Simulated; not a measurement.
**Sr2CaMoO6: spectral function in the small cell's zone**

Wanted: the spectral function A(k,E) of Sr2CaMoO6 along the parent's path.

Main program and level: unnamed code; DFT, LDA, plane-wave PAW, default files, scalar-relativistic, in the first sound run; inputs show where later runs differ.

Most raw output is cut from this account.

### 1. Starting point

The structure is cubic, space group Fm-3m (No. 225). The conventional cell has a = 8.354 Å, b = 8.354 Å, c = 8.354 Å, α = 90.00°, β = 90.00°, γ = 90.00°. Nearest to Mo lie 6 O at 1.94 Å. Nearest to Sr lie 12 O at 2.96 Å. Ca has 6 O at 2.24 Å nearest. Nearest to O lie 1 Mo at 1.94 Å and 1 Ca at 2.24 Å and 4 Sr at 2.96 Å. Farther neighbours and most contacts between anions are not listed.

### 2. Effective bands

The supercell folds the bands of 2 small cells together. Projecting each state on the small cell's wave vectors undoes that and gives the initial-state part of what angle-resolved photoemission maps, without matrix elements.

input.yaml

```yaml
crystal:
  lattice:
    - [0.0, 4.176787, 4.176787]
    - [4.176787, 0.0, 4.176787]
    - [4.176787, 4.176787, 0.0]
  atoms:
    - { symbol: Mo, position: [0.0, 0.0, 0.0] }
    - { symbol: Sr, position: [0.75, 0.75, 0.75] }
    - { symbol: Sr, position: [0.25, 0.25, 0.25] }
    - { symbol: Ca, position: [0.5, 0.5, 0.5] }
    - { symbol: O, position: [0.232003, 0.767997, 0.767997] }
    - { symbol: O, position: [0.232003, 0.767997, 0.232003] }
    - { symbol: O, position: [0.767997, 0.232003, 0.232003] }
    - { symbol: O, position: [0.767997, 0.767997, 0.232003] }
    - { symbol: O, position: [0.232003, 0.232003, 0.767997] }
    - { symbol: O, position: [0.767997, 0.232003, 0.767997] }
kpoints:
  mp_grid: { grid: [6, 6, 6] }
  band_path:
    path:
      - [[0.0, 0.0, 0.0], [0.5, 0.0, 0.5], [0.625, 0.25, 0.625]]
      - [[0.375, 0.375, 0.75], [0.0, 0.0, 0.0], [0.5, 0.5, 0.5], [0.5, 0.25, 0.75], [0.5, 0.0, 0.5]]
    npoints: 8
scf:
  occupations: { method: fermi_dirac, width: 0.02 }
  n_extra_bands: 10
hamiltonian:
  xc: lda
  pseudopotentials: { kind: paw }
output:
  forces: true
  stress: true
  dos:
    projected: true
    de: 0.05
    e_range: [-30, 12]
    nscf_kmesh: { grid: [8, 8, 8] }
  fatbands: true
  eigenstates:
    kpoints:
      - [0.0, 0.0, 0.0]
      - [0.0625, 0.0, 0.0625]
      - [0.125, 0.0, 0.125]
      - [0.1875, 0.0, 0.1875]
      - [0.25, 0.0, 0.25]
      - [0.3125, 0.0, 0.3125]
      # [... 45 more points ...]
      - [-0.375, -0.375, 0.0]
      - [-0.4375, -0.4375, 0.0]
    e_range: [-12.0, 8.0]
    unfold: { supercell_matrix: [[0, 1, 1], [1, 0, 1], [1, 1, 0]] }
  write_density: true
  write_potential: true
  elf: true
  volumetric_format: npy
```

The run is started by

```console
$ dft run input.yaml --threads 4 --pin off --max-ram 10240MiB --backend cpu --events-out ev --progress --plain --runs-dir out
```

The job ended after 11 s (4 threads of Intel Xeon Platinum 8488C (Sapphire Rapids), shared host; peak memory 0.69 GiB; 40 s of CPU time).

This step gave:

```yaml
free_energy: -16847.5435 eV
fermi_energy: 8.601 eV
symmetry_operations: 48
pressure: -11.14 GPa
gap_on_the_k_mesh: 1.900 eV
zero_of_energy: valence-band maximum
share_of_occupied_states_in_no_projected_shell: 0.0139 of the occupied states in the window
gap_on_the_path: 1.900 eV
least_direct_gap_on_the_path: 1.967 eV
valence_top_on_path: 0 eV
```

A(k,E), total over k along the path and E. Zero: valence-band maximum.

Ten even steps from '0' (0.01 eV⁻¹) to '9' (3.89 eV⁻¹), each cell a mean:
```
013555322244100265666544566522
135210000004412510011000011000
640000000000365100000000000000
100000000000010000000000000000
002222222221000111000012210122
332111111123334322222221122211
100000000000010000000000000000
000000000000000000011000011000
543221223222354224677631157533
896667666667989864211357732356
557765554566555663100135621134
444454321234444443111134421111
112222223221111123322322222323
223333555553222346899865379865
000111122100000000111111111122
000000000000000000000000000000
000000000000000000000000000000
000000000000000000000000000000
000000000000000000000000000000
000000000000000000000000000000
000000000000000000000000000000
000000000000000000000000000000
```
Columns: k along the path (Å⁻¹) from 0 to 5.69 (not evenly spaced); rows upwards: E (eV) from -10.7 to 6.52.

Electronic bands along the path, in eV, zero at the valence-band maximum; v1 is the highest filled band, c1 the lowest empty one:

| point | v4 | v3 | v2 | v1 | c1 | c2 | c3 | c4 |
| --- | --- | --- | --- | --- | --- | --- | --- | --- |
| Γ | -0.41 | 0.00 | 0.00 | 0.00 | 2.10 | 2.10 | 2.10 | 4.31 |
| halfway | -0.57 | -0.42 | -0.42 | -0.03 | 1.99 | 2.67 | 2.67 | 5.27 |
| X | -1.07 | -0.58 | -0.58 | -0.07 | 1.90 | 3.06 | 3.06 | 5.94 |
| halfway | -1.02 | -0.73 | -0.65 | -0.11 | 2.00 | 3.01 | 3.03 | 6.00 |
| U | -0.88 | -0.82 | -0.79 | -0.23 | 2.23 | 2.88 | 2.95 | 6.12 |
| jump to K | -0.88 | -0.82 | -0.79 | -0.23 | 2.23 | 2.88 | 2.95 | 6.12 |
| halfway | -0.66 | -0.41 | -0.34 | -0.19 | 2.35 | 2.50 | 2.54 | 5.44 |
| Γ | -0.41 | 0.00 | 0.00 | 0.00 | 2.10 | 2.10 | 2.10 | 4.31 |
| halfway | -0.68 | -0.27 | -0.27 | -0.13 | 2.29 | 2.41 | 2.41 | 5.12 |
| L | -0.75 | -0.56 | -0.56 | -0.31 | 2.45 | 2.64 | 2.64 | 6.20 |
| halfway | -0.93 | -0.77 | -0.48 | -0.40 | 2.51 | 2.58 | 2.85 | 6.29 |
| W | -0.91 | -0.91 | -0.44 | -0.44 | 2.53 | 2.53 | 3.06 | 6.17 |
| halfway | -0.85 | -0.84 | -0.70 | -0.16 | 2.10 | 2.91 | 3.06 | 6.05 |
| X | -1.07 | -0.58 | -0.58 | -0.07 | 1.90 | 3.06 | 3.06 | 5.94 |

Of the projections kept (Mo s, Mo d, Sr s, Ca s, O s, O p, not projected), the largest for each band there; the rest of the weight can lie on other orbitals:

| point | v4 | v3 | v2 | v1 | c1 | c2 | c3 | c4 |
| --- | --- | --- | --- | --- | --- | --- | --- | --- |
| Γ | O p 0.97 | O p 0.99 | O p 0.99 | O p 0.99 | Mo d 0.54 | Mo d 0.54 | Mo d 0.54 | Sr s 0.63 |
| X | O p 0.93 | O p 0.97 | O p 0.97 | O p 0.99 | Mo d 0.60 | Mo d 0.56 | Mo d 0.56 | Mo d 0.29 |
| U | O p 0.95 | O p 0.95 | O p 0.96 | O p 0.98 | Mo d 0.57 | Mo d 0.56 | Mo d 0.55 | not projected 0.31 |
| K | O p 0.95 | O p 0.95 | O p 0.96 | O p 0.98 | Mo d 0.57 | Mo d 0.56 | Mo d 0.55 | not projected 0.31 |
| Γ | O p 0.97 | O p 0.99 | O p 0.99 | O p 0.99 | Mo d 0.54 | Mo d 0.54 | Mo d 0.54 | Sr s 0.63 |
| L | O p 0.99 | O p 0.96 | O p 0.96 | O p 0.99 | Mo d 0.58 | Mo d 0.55 | Mo d 0.55 | Sr s 0.39 |

Peaks of A(k,E) at the labelled points: for each region the eleven nearest the zero at most, each over 6 % of that point's highest, and the highest may be left out; weight and spread sum the levels within three half widths or 0.3 eV, so near peaks share levels. Peaks of the spectral function:

| point | weight on | E (eV) | A (1/eV) | weight near the peak | rms spread of levels (eV) |
| --- | --- | --- | --- | --- | --- |
| Γ | total | -4.12 | 1.501 | 1.157 | 0.171 |
| Γ | total | -2.12 | 4.478 | 2.67 | 0 |
| Γ | total | -1 | 5.017 | 5.32 | 0.303 |
| Γ | total | -0.42 | 4.59 | 5.524 | 0.328 |
| Γ | total | 2.1 | 2.803 | 1.708 | 0 |
| Γ | total | 4.34 | 2.097 | 2.977 | 0.226 |
| Γ | total | 4.78 | 3.433 | 2.977 | 0.226 |
| X | total | -4.54 | 1.274 | 0.904 | 0.164 |
| X | total | -4.2 | 0.979 | 1.806 | 0.383 |
| X | total | -3.7 | 1.794 | 1.615 | 0.293 |
| X | total | -3.3 | 1.226 | 1.356 | 0.203 |
| X | total | -2.16 | 4.115 | 3.515 | 0.255 |
| X | total | -1.6 | 2.658 | 4.159 | 0.417 |
| X | total | -1.16 | 2.893 | 4.198 | 0.415 |
| X | total | -0.58 | 3.083 | 3.024 | 0.3 |
| X | total | 1.9 | 0.986 | 0.552 | 0 |
| X | total | 3.06 | 1.715 | 1.032 | 0 |
| X | total | 6.16 | 3.124 | 2.896 | 0.278 |
| M | total | -4.52 | 2.602 | 2.096 | 0.167 |
| M | total | -4.22 | 2.081 | 3.194 | 0.358 |
| M | total | -3.72 | 2.261 | 2.385 | 0.33 |
| M | total | -3.32 | 1.401 | 1.644 | 0.203 |
| M | total | -2.12 | 1.067 | 0.485 | 0.175 |
| M | total | -1.36 | 3.936 | 3.478 | 0.15 |
| M | total | -0.06 | 1.746 | 1.258 | 0.226 |
| M | total | 1.9 | 0.813 | 0.448 | 0 |
| M | total | 3.06 | 1.599 | 0.968 | 0 |
| M | total | 5.96 | 1.352 | 0.802 | 0.055 |
| R | total | -4.08 | 6.045 | 4.843 | 0.164 |
| R | total | -2.12 | 0.678 | 0.33 | 0 |
| R | total | 0 | 4.657 | 3.277 | 0.145 |
| R | total | 2.1 | 2.122 | 1.292 | 0 |
| R | total | 6.06 | 4.705 | 2.947 | 0 |

Edge weights, by row:

| state (among the solved points) | E (eV) | k1 | k2 | k3 | weight |
| --- | --- | --- | --- | --- | --- |
| valence top | 0 | 0.5 | 0.5 | 0.5 | 0.932 |
| valence top | 0 | 0 | 0 | 0 | 0.068 |
| conduction bottom | 1.9 | 0 | 0 | 0.5 | 0.552 |
| conduction bottom | 1.9 | 0.5 | 0.5 | 0 | 0.448 |

The DOS has structure finer than the step of the table below, so its rows give means over 1 eV, whole bins alone (the curve runs from -19.8 to 6.33 eV). Peaks (eV: height): total -18.2: 39.8, -15.7: 27.2, -15.4: 31.6, -2.2: 27.3; O 2p -4.0: 13.1, -2.2: 25.1, -1.4: 12.1, -1.0: 14.5; Mo 4d -4.2: 5.51, -4.0: 7.26, 2.4: 4.41, 2.6: 6.10; Sr 4d* -2.2: 0.487; Sr 5s -4.2: 0.396, -2.2: 0.390, 2.4: 0.492, 6.1: 1.30.

* holds the states left over by the projection beside any projected weight of its own, shared among the starred shells. Table of DOS by E, zero at the valence-band maximum; means over each step; 7 of 14 lines; values in states/eV/cell:

| E (eV) | total | O 2p | Mo 4d | Sr 4d* | Sr 5s | O 2s | Mo 5p* |
| --- | --- | --- | --- | --- | --- | --- | --- |
| -19 | 0 | 0 | 0 | 0 | 0 | 0 | 0 |
| -18 | 6.00 | 0.0938 | 0.0501 | 0 | 0.0615 | 0.921 | 0.00336 |
| -17 | 1.34 | 0.0141 | 0.0214 | 0 | 0.0384 | 0.717 | 9.8e-4 |
| -16 | 10.4 | 0.0881 | 0.487 | 0 | 0.0722 | 4.50 | 0.0303 |
| -15 | 12.2 | 0.0710 | 0.102 | 0 | 0.0525 | 4.32 | 0.0507 |
| -14 | 0 | 0 | 0 | 0 | 0 | 0 | 0 |
| -13 | 0 | 0 | 0 | 0 | 0 | 0 | 0 |
| -12 | 0 | 0 | 0 | 0 | 0 | 0 | 0 |
| -11 | 0 | 0 | 0 | 0 | 0 | 0 | 0 |
| -10 | 0 | 0 | 0 | 0 | 0 | 0 | 0 |
| -9 | 0 | 0 | 0 | 0 | 0 | 0 | 0 |
| -8 | 0 | 0 | 0 | 0 | 0 | 0 | 0 |
| -7 | 0 | 0 | 0 | 0 | 0 | 0 | 0 |
| -6 | 0 | 0 | 0 | 0 | 0 | 0 | 0 |
| -5 | 0.119 | 0.0731 | 0.0324 | 5.8e-4 | 0.00228 | 0.00273 | 3.0e-4 |
| -4 | 9.93 | 6.02 | 3.26 | 0.0599 | 0.121 | 0.227 | 0.0307 |
| -3 | 2.88 | 2.49 | 0.0418 | 0.0318 | 0.0567 | 0.0780 | 0.0261 |
| -2 | 8.38 | 7.68 | 0.0360 | 0.172 | 0.131 | 0.0497 | 0.143 |
| -1 | 11.3 | 10.6 | 0.0637 | 0.163 | 0.103 | 0.0324 | 0.115 |
| 0 | 3.42 | 3.34 | 0.00425 | 0.0310 | 0.00111 | 0.00222 | 0.0171 |
| 1 | 0 | 0 | 0 | 0 | 0 | 0 | 0 |
| 2 | 2.30 | 0.651 | 1.29 | 0.0985 | 0.155 | 0.00501 | 0.0494 |
| 3 | 3.70 | 1.33 | 2.04 | 0.129 | 0.0624 | 0.00490 | 0.0648 |
| 4 | 0.00847 | 2.3e-4 | 0 | 5.2e-5 | 0.00524 | 0.00210 | 2.7e-5 |
| 5 | 0.793 | 0.0353 | 0.0192 | 0.222 | 0.191 | 0.0698 | 0.111 |

Simulated valence spectra by photon energy, shown to 13 eV, since a deeper line would dwarf them at some energies; the 100 % can be that line's tail at the edge; this run's widths, added to any smearing of the DOS itself: Gaussian 0.2 eV, Lorentzian 0.2 eV plus 0.03 an eV of depth. Table of intensity by binding energy, zero at the valence-band maximum; values in % of the maximum within 13 eV:

| binding energy (eV) | 21.2 eV | 60 eV | 1486.7 eV | 5950 eV | 8047.8 eV |
| --- | --- | --- | --- | --- | --- |
| -1.0 | 1.83 | 2.13 | 0.981 | 1.45 | 1.67 |
| -0.5 | 3.72 | 4.37 | 1.49 | 1.84 | 2.07 |
| 0.0 | 22.2 | 26.5 | 5.72 | 4.27 | 4.38 |
| 0.5 | 67.4 | 80.3 | 16.9 | 11.6 | 11.7 |
| 1.0 | 78.6 | 93.1 | 21.0 | 17.2 | 18.6 |
| 1.5 | 65.0 | 76.6 | 18.7 | 17.8 | 20.0 |
| 2.0 | 53.8 | 63.3 | 16.1 | 15.7 | 17.6 |
| 2.5 | 35.0 | 40.7 | 13.0 | 16.2 | 19.3 |
| 3.0 | 27.4 | 30.4 | 14.8 | 21.2 | 25.6 |
| 3.5 | 28.9 | 23.5 | 25.7 | 27.5 | 28.7 |
| 4.0 | 98.5 | 71.5 | 98.5 | 98.6 | 98.7 |
| 4.5 | 33.9 | 25.6 | 33.6 | 36.2 | 37.5 |
| 5.0 | 6.40 | 5.06 | 6.80 | 8.35 | 8.97 |
| 5.5 | 2.76 | 2.31 | 3.42 | 5.01 | 5.60 |
| 6.0 | 1.60 | 1.42 | 2.46 | 4.19 | 4.82 |
| 6.5 | 1.07 | 1.01 | 2.11 | 4.03 | 4.71 |
| 7.0 | 0.773 | 0.774 | 2.00 | 4.15 | 4.91 |
| 7.5 | 0.589 | 0.634 | 2.03 | 4.45 | 5.30 |
| 8.0 | 0.465 | 0.545 | 2.14 | 4.90 | 5.86 |
| 8.5 | 0.378 | 0.489 | 2.33 | 5.50 | 6.60 |
| 9.0 | 0.314 | 0.456 | 2.60 | 6.28 | 7.56 |
| 9.5 | 0.266 | 0.442 | 2.97 | 7.29 | 8.79 |
| 10.0 | 0.228 | 0.446 | 3.47 | 8.62 | 10.4 |
| 10.5 | 0.198 | 0.468 | 4.14 | 10.4 | 12.6 |
| 11.0 | 0.173 | 0.512 | 5.05 | 12.8 | 15.5 |
| 11.5 | - | 0.588 | 6.36 | 16.2 | 19.6 |
| 12.0 | - | 0.711 | 8.29 | 21.3 | 25.8 |
| 12.5 | - | 0.917 | 11.3 | 29.3 | 35.6 |

Maxima picked by a test of local sharpness, so broad peaks and shoulders can be missing; peaks within 0.45 eV of a curve's cut are left out. Valence peaks, by row:

| photon energy (eV) | binding energy (eV) | height (% of the maximum within 13 eV) | main shell | its share (%) |
| --- | --- | --- | --- | --- |
| 21.2 | 3.993 | 100 | O 2p | 51.08 |
| 21.2 | 3.043 | 28.12 | O 2p | 87.06 |
| 21.2 | 2.143 | 66.89 | O 2p | 95.38 |
| 21.2 | 1.493 | 65.26 | O 2p | 95.41 |
| 21.2 | 0.8425 | 84.3 | O 2p | 96.49 |
| 60 | 18.19 | 11.1 | Ca 3p | 55.09 |
| 60 | 15.64 | 27.39 | O 2s | 59.76 |
| 60 | 3.993 | 72.49 | O 2p | 85.75 |
| 60 | 3.043 | 31.12 | O 2p | 95.74 |
| 60 | 2.143 | 78.89 | O 2p | 98.4 |
| 60 | 1.493 | 76.92 | O 2p | 98.49 |
| 60 | 0.8425 | 100 | O 2p | 98.98 |
| 1487 | 18.19 | 150 | Ca 3p | 76.68 |
| 1487 | 15.49 | 449.7 | Sr 4p | 74.08 |
| 1487 | 3.993 | 100 | Mo 4d | 79.72 |
| 1487 | 2.143 | 20.19 | O 2p | 67.27 |
| 1487 | 1.493 | 18.85 | O 2p | 70.32 |
| 1487 | 0.8925 | 22.11 | O 2p | 78.13 |
| 5950 | 18.19 | 221.9 | Ca 3p | 63.59 |
| 5950 | 15.44 | 1242 | Sr 4p | 83.52 |
| 5950 | 3.993 | 100 | Mo 4d | 73.16 |
| 5950 | 3.093 | 22.51 | O 2s | 26.87 |
| 5950 | 2.193 | 20.62 | O 2p | 30.97 |
| 5950 | 1.443 | 18.05 | O 2p | 35.36 |
| 5950 | 0.9425 | 17.39 | O 2p | 47.12 |
| 8048 | 18.19 | 244.4 | Ca 3p | 59.86 |
| 8048 | 15.44 | 1513 | Sr 4p | 84.17 |
| 8048 | 3.993 | 100 | Mo 4d | 68.28 |
| 8048 | 3.093 | 27.06 | Mo 5s | 30.45 |
| 8048 | 2.193 | 23.73 | Sr 5s | 29.74 |
| 8048 | 1.443 | 20.46 | O 2p | 27.65 |

The intensity has structure finer than the step of the table below, so its rows give means over 1 eV, whole bins alone (the curve runs from -19.8 to 1.43 eV). Peaks (eV: height): Mo L-beta2 -15.8: 15.9, -4.0: 99.8; O K -4.0: 61.8, -2.2: 73.8, -0.9: 99.7.

Shapes are the site's partial DOS without matrix elements, which overweights lines from ligand s bands. Table of intensity by emission energy less the core level's binding energy, zero at the valence-band maximum; means over each step; values in % of the unpolarised maximum:

| emission energy less the core level's binding energy (eV) | Mo L-beta2 | O K |
| --- | --- | --- |
| -19 | 3.21 | 0.224 |
| -18 | 5.33 | 0.535 |
| -17 | 9.32 | 0.279 |
| -16 | 14.9 | 0.654 |
| -15 | 11.9 | 0.601 |
| -14 | 6.14 | 0.171 |
| -13 | 3.70 | 0.112 |
| -12 | 2.93 | 0.116 |
| -11 | 2.87 | 0.137 |
| -10 | 3.29 | 0.172 |
| -9 | 4.27 | 0.230 |
| -8 | 6.24 | 0.332 |
| -7 | 10.5 | 0.537 |
| -6 | 21.5 | 1.10 |
| -5 | 54.6 | 6.39 |
| -4 | 93.3 | 44.1 |
| -3 | 53.6 | 27.3 |
| -2 | 22.8 | 63.5 |
| -1 | 12.5 | 86.9 |
| 0 | 7.20 | 33.2 |

ELF in the ac plane of the conventional cell at fractional y = 0.000, with atoms of Mo and Ca and O within 0.2 Å of it. It is the smooth field of the valence electrons, not physical close to the nuclei.

Values, 12 rows by 16 columns, each cell a mean:
```
0.64 0.41 0.53 0.71 0.77 0.46 0.35 0.79 0.81 0.54 0.27 0.76 0.70 0.67 0.33 0.62
0.52 0.35 0.20 0.37 0.41 0.15 0.13 0.31 0.35 0.19 0.10 0.35 0.42 0.22 0.26 0.49
0.60 0.74 0.29 0.04 0.03 0.14 0.61 0.77 0.73 0.71 0.28 0.04 0.03 0.15 0.64 0.70
0.72 0.61 0.21 0.05 0.06 0.13 0.58 0.71 0.65 0.70 0.24 0.06 0.06 0.12 0.51 0.71
0.40 0.18 0.12 0.49 0.57 0.35 0.21 0.42 0.47 0.26 0.25 0.53 0.56 0.23 0.11 0.35
0.82 0.63 0.31 0.78 0.62 0.69 0.39 0.67 0.61 0.49 0.57 0.65 0.73 0.50 0.42 0.83
0.81 0.54 0.27 0.76 0.70 0.67 0.33 0.62 0.64 0.41 0.53 0.71 0.77 0.46 0.35 0.79
0.35 0.19 0.10 0.35 0.42 0.22 0.26 0.49 0.52 0.35 0.20 0.37 0.41 0.15 0.13 0.31
0.73 0.71 0.28 0.04 0.03 0.15 0.64 0.70 0.60 0.74 0.29 0.04 0.03 0.14 0.61 0.77
0.65 0.70 0.24 0.06 0.06 0.12 0.51 0.71 0.72 0.61 0.21 0.05 0.06 0.13 0.58 0.71
0.47 0.26 0.25 0.53 0.56 0.23 0.11 0.35 0.40 0.18 0.12 0.49 0.57 0.35 0.21 0.42
0.61 0.49 0.57 0.65 0.73 0.50 0.42 0.83 0.82 0.63 0.31 0.78 0.62 0.69 0.39 0.67
```
Columns run along a (8.4 Å), rows up along c (8.4 Å), edges of the conventional cell, whose origin can differ from the input's. Atoms in or near the plane, at fractional coordinates: Mo at (0.00, 0.00), Mo at (0.50, 0.50), Ca at (0.50, 0.00), Ca at (0.00, 0.50), O at (0.77, 0.00), O at (0.27, 0.50), O at (0.23, 0.00), O at (0.73, 0.50), O at (0.50, 0.27), O at (0.00, 0.77), O at (0.00, 0.23), O at (0.50, 0.73).

Electrostatic potential energy in the ac plane of the conventional cell at fractional y = 0.000, with atoms of Mo and Ca and O within 0.2 Å of it. With pseudopotentials it is smooth inside the atoms' cores, unlike the true potential.

Ten even steps from '_' (-61 eV) to '@' (13 eV), each cell a mean:
```
__..++##==--==%%@@##--__..++%%@@**----**##::__
::==##@@%%##%%@@@@%%**==++##@@@@@@####@@%%**::
##%%@@@@@@@@@@@@@@@@%%%%%%@@@@@@@@@@@@@@@@%%##
**%%@@@@@@@@@@@@@@@@@@@@@@@@@@@@@@@@@@@@@@@@**
::++@@@@@@@@@@@@@@@@##++**@@@@@@@@@@@@@@@@##--
::++@@@@@@@@@@@@@@@@++::--##@@@@@@@@@@@@@@##--
++##@@@@@@@@@@@@@@@@++::--##@@@@@@@@@@@@@@@@**
@@@@@@@@@@@@@@@@@@@@##++**@@@@@@@@@@@@@@@@@@@@
%%%%@@@@@@@@@@@@@@@@%%####%%@@@@@@@@@@@@@@@@%%
==**%%@@@@%%##%%@@##==::--**%%@@####@@@@@@##++
__--##@@%%==--++%%++..____--##**----**@@%%++..
__::##@@##--..==##==______::##++::::++@@%%==__
::==##@@@@**==**%%**::__..==%%##++++##@@%%**--
**##@@@@@@@@@@@@@@%%**==++##@@@@@@@@@@@@@@%%##
@@@@@@@@@@@@@@@@@@@@%%##%%@@@@@@@@@@@@@@@@@@@@
%%@@@@@@@@@@@@@@@@@@**==++%%@@@@@@@@@@@@@@@@%%
--**@@@@@@@@@@@@@@@@==..--##@@@@@@@@@@@@@@%%==
..++@@@@@@@@@@@@@@@@**--==%%@@@@@@@@@@@@@@##--
==**@@@@@@@@@@@@@@@@@@##%%@@@@@@@@@@@@@@@@%%==
##%%@@@@@@@@@@@@@@@@@@@@@@@@@@@@@@@@@@@@@@@@##
++**%%@@@@@@@@@@@@@@######%%@@@@@@@@@@@@@@##++
__::**%%**++**@@@@##==::--**%%@@##++++%%%%==..
____++##==..--%%@@**::____==%%@@++::::**##::__
```
Columns run along a (8.4 Å; values clipped at the 3rd and 97th percentile), rows up along c (8.4 Å), edges of the conventional cell, whose origin can differ from the input's. Atoms in or near the plane, at fractional coordinates: Mo at (0.00, 0.00), Mo at (0.50, 0.50), Ca at (0.50, 0.00), Ca at (0.00, 0.50), O at (0.77, 0.00), O at (0.27, 0.50), O at (0.23, 0.00), O at (0.73, 0.50), O at (0.50, 0.27), O at (0.00, 0.77), O at (0.00, 0.23), O at (0.50, 0.73).

(Part 1 of 2 ends here.)

[Logs are printed without paths, hosts, clocks, repeated set-up lines and the standing remarks that a program may print on its own settings, such as how far it seeks lower states.]

[Hosts, paths, dates, database ids (printed as entryN), source tags and the programs' standing remarks are cut or masked in the printed files.]

[Maps of the electrostatic potential energy from the program leave out the sawtooth potential of an applied field or a dipole correction, so their vacuum need not be flat; work functions include it.]
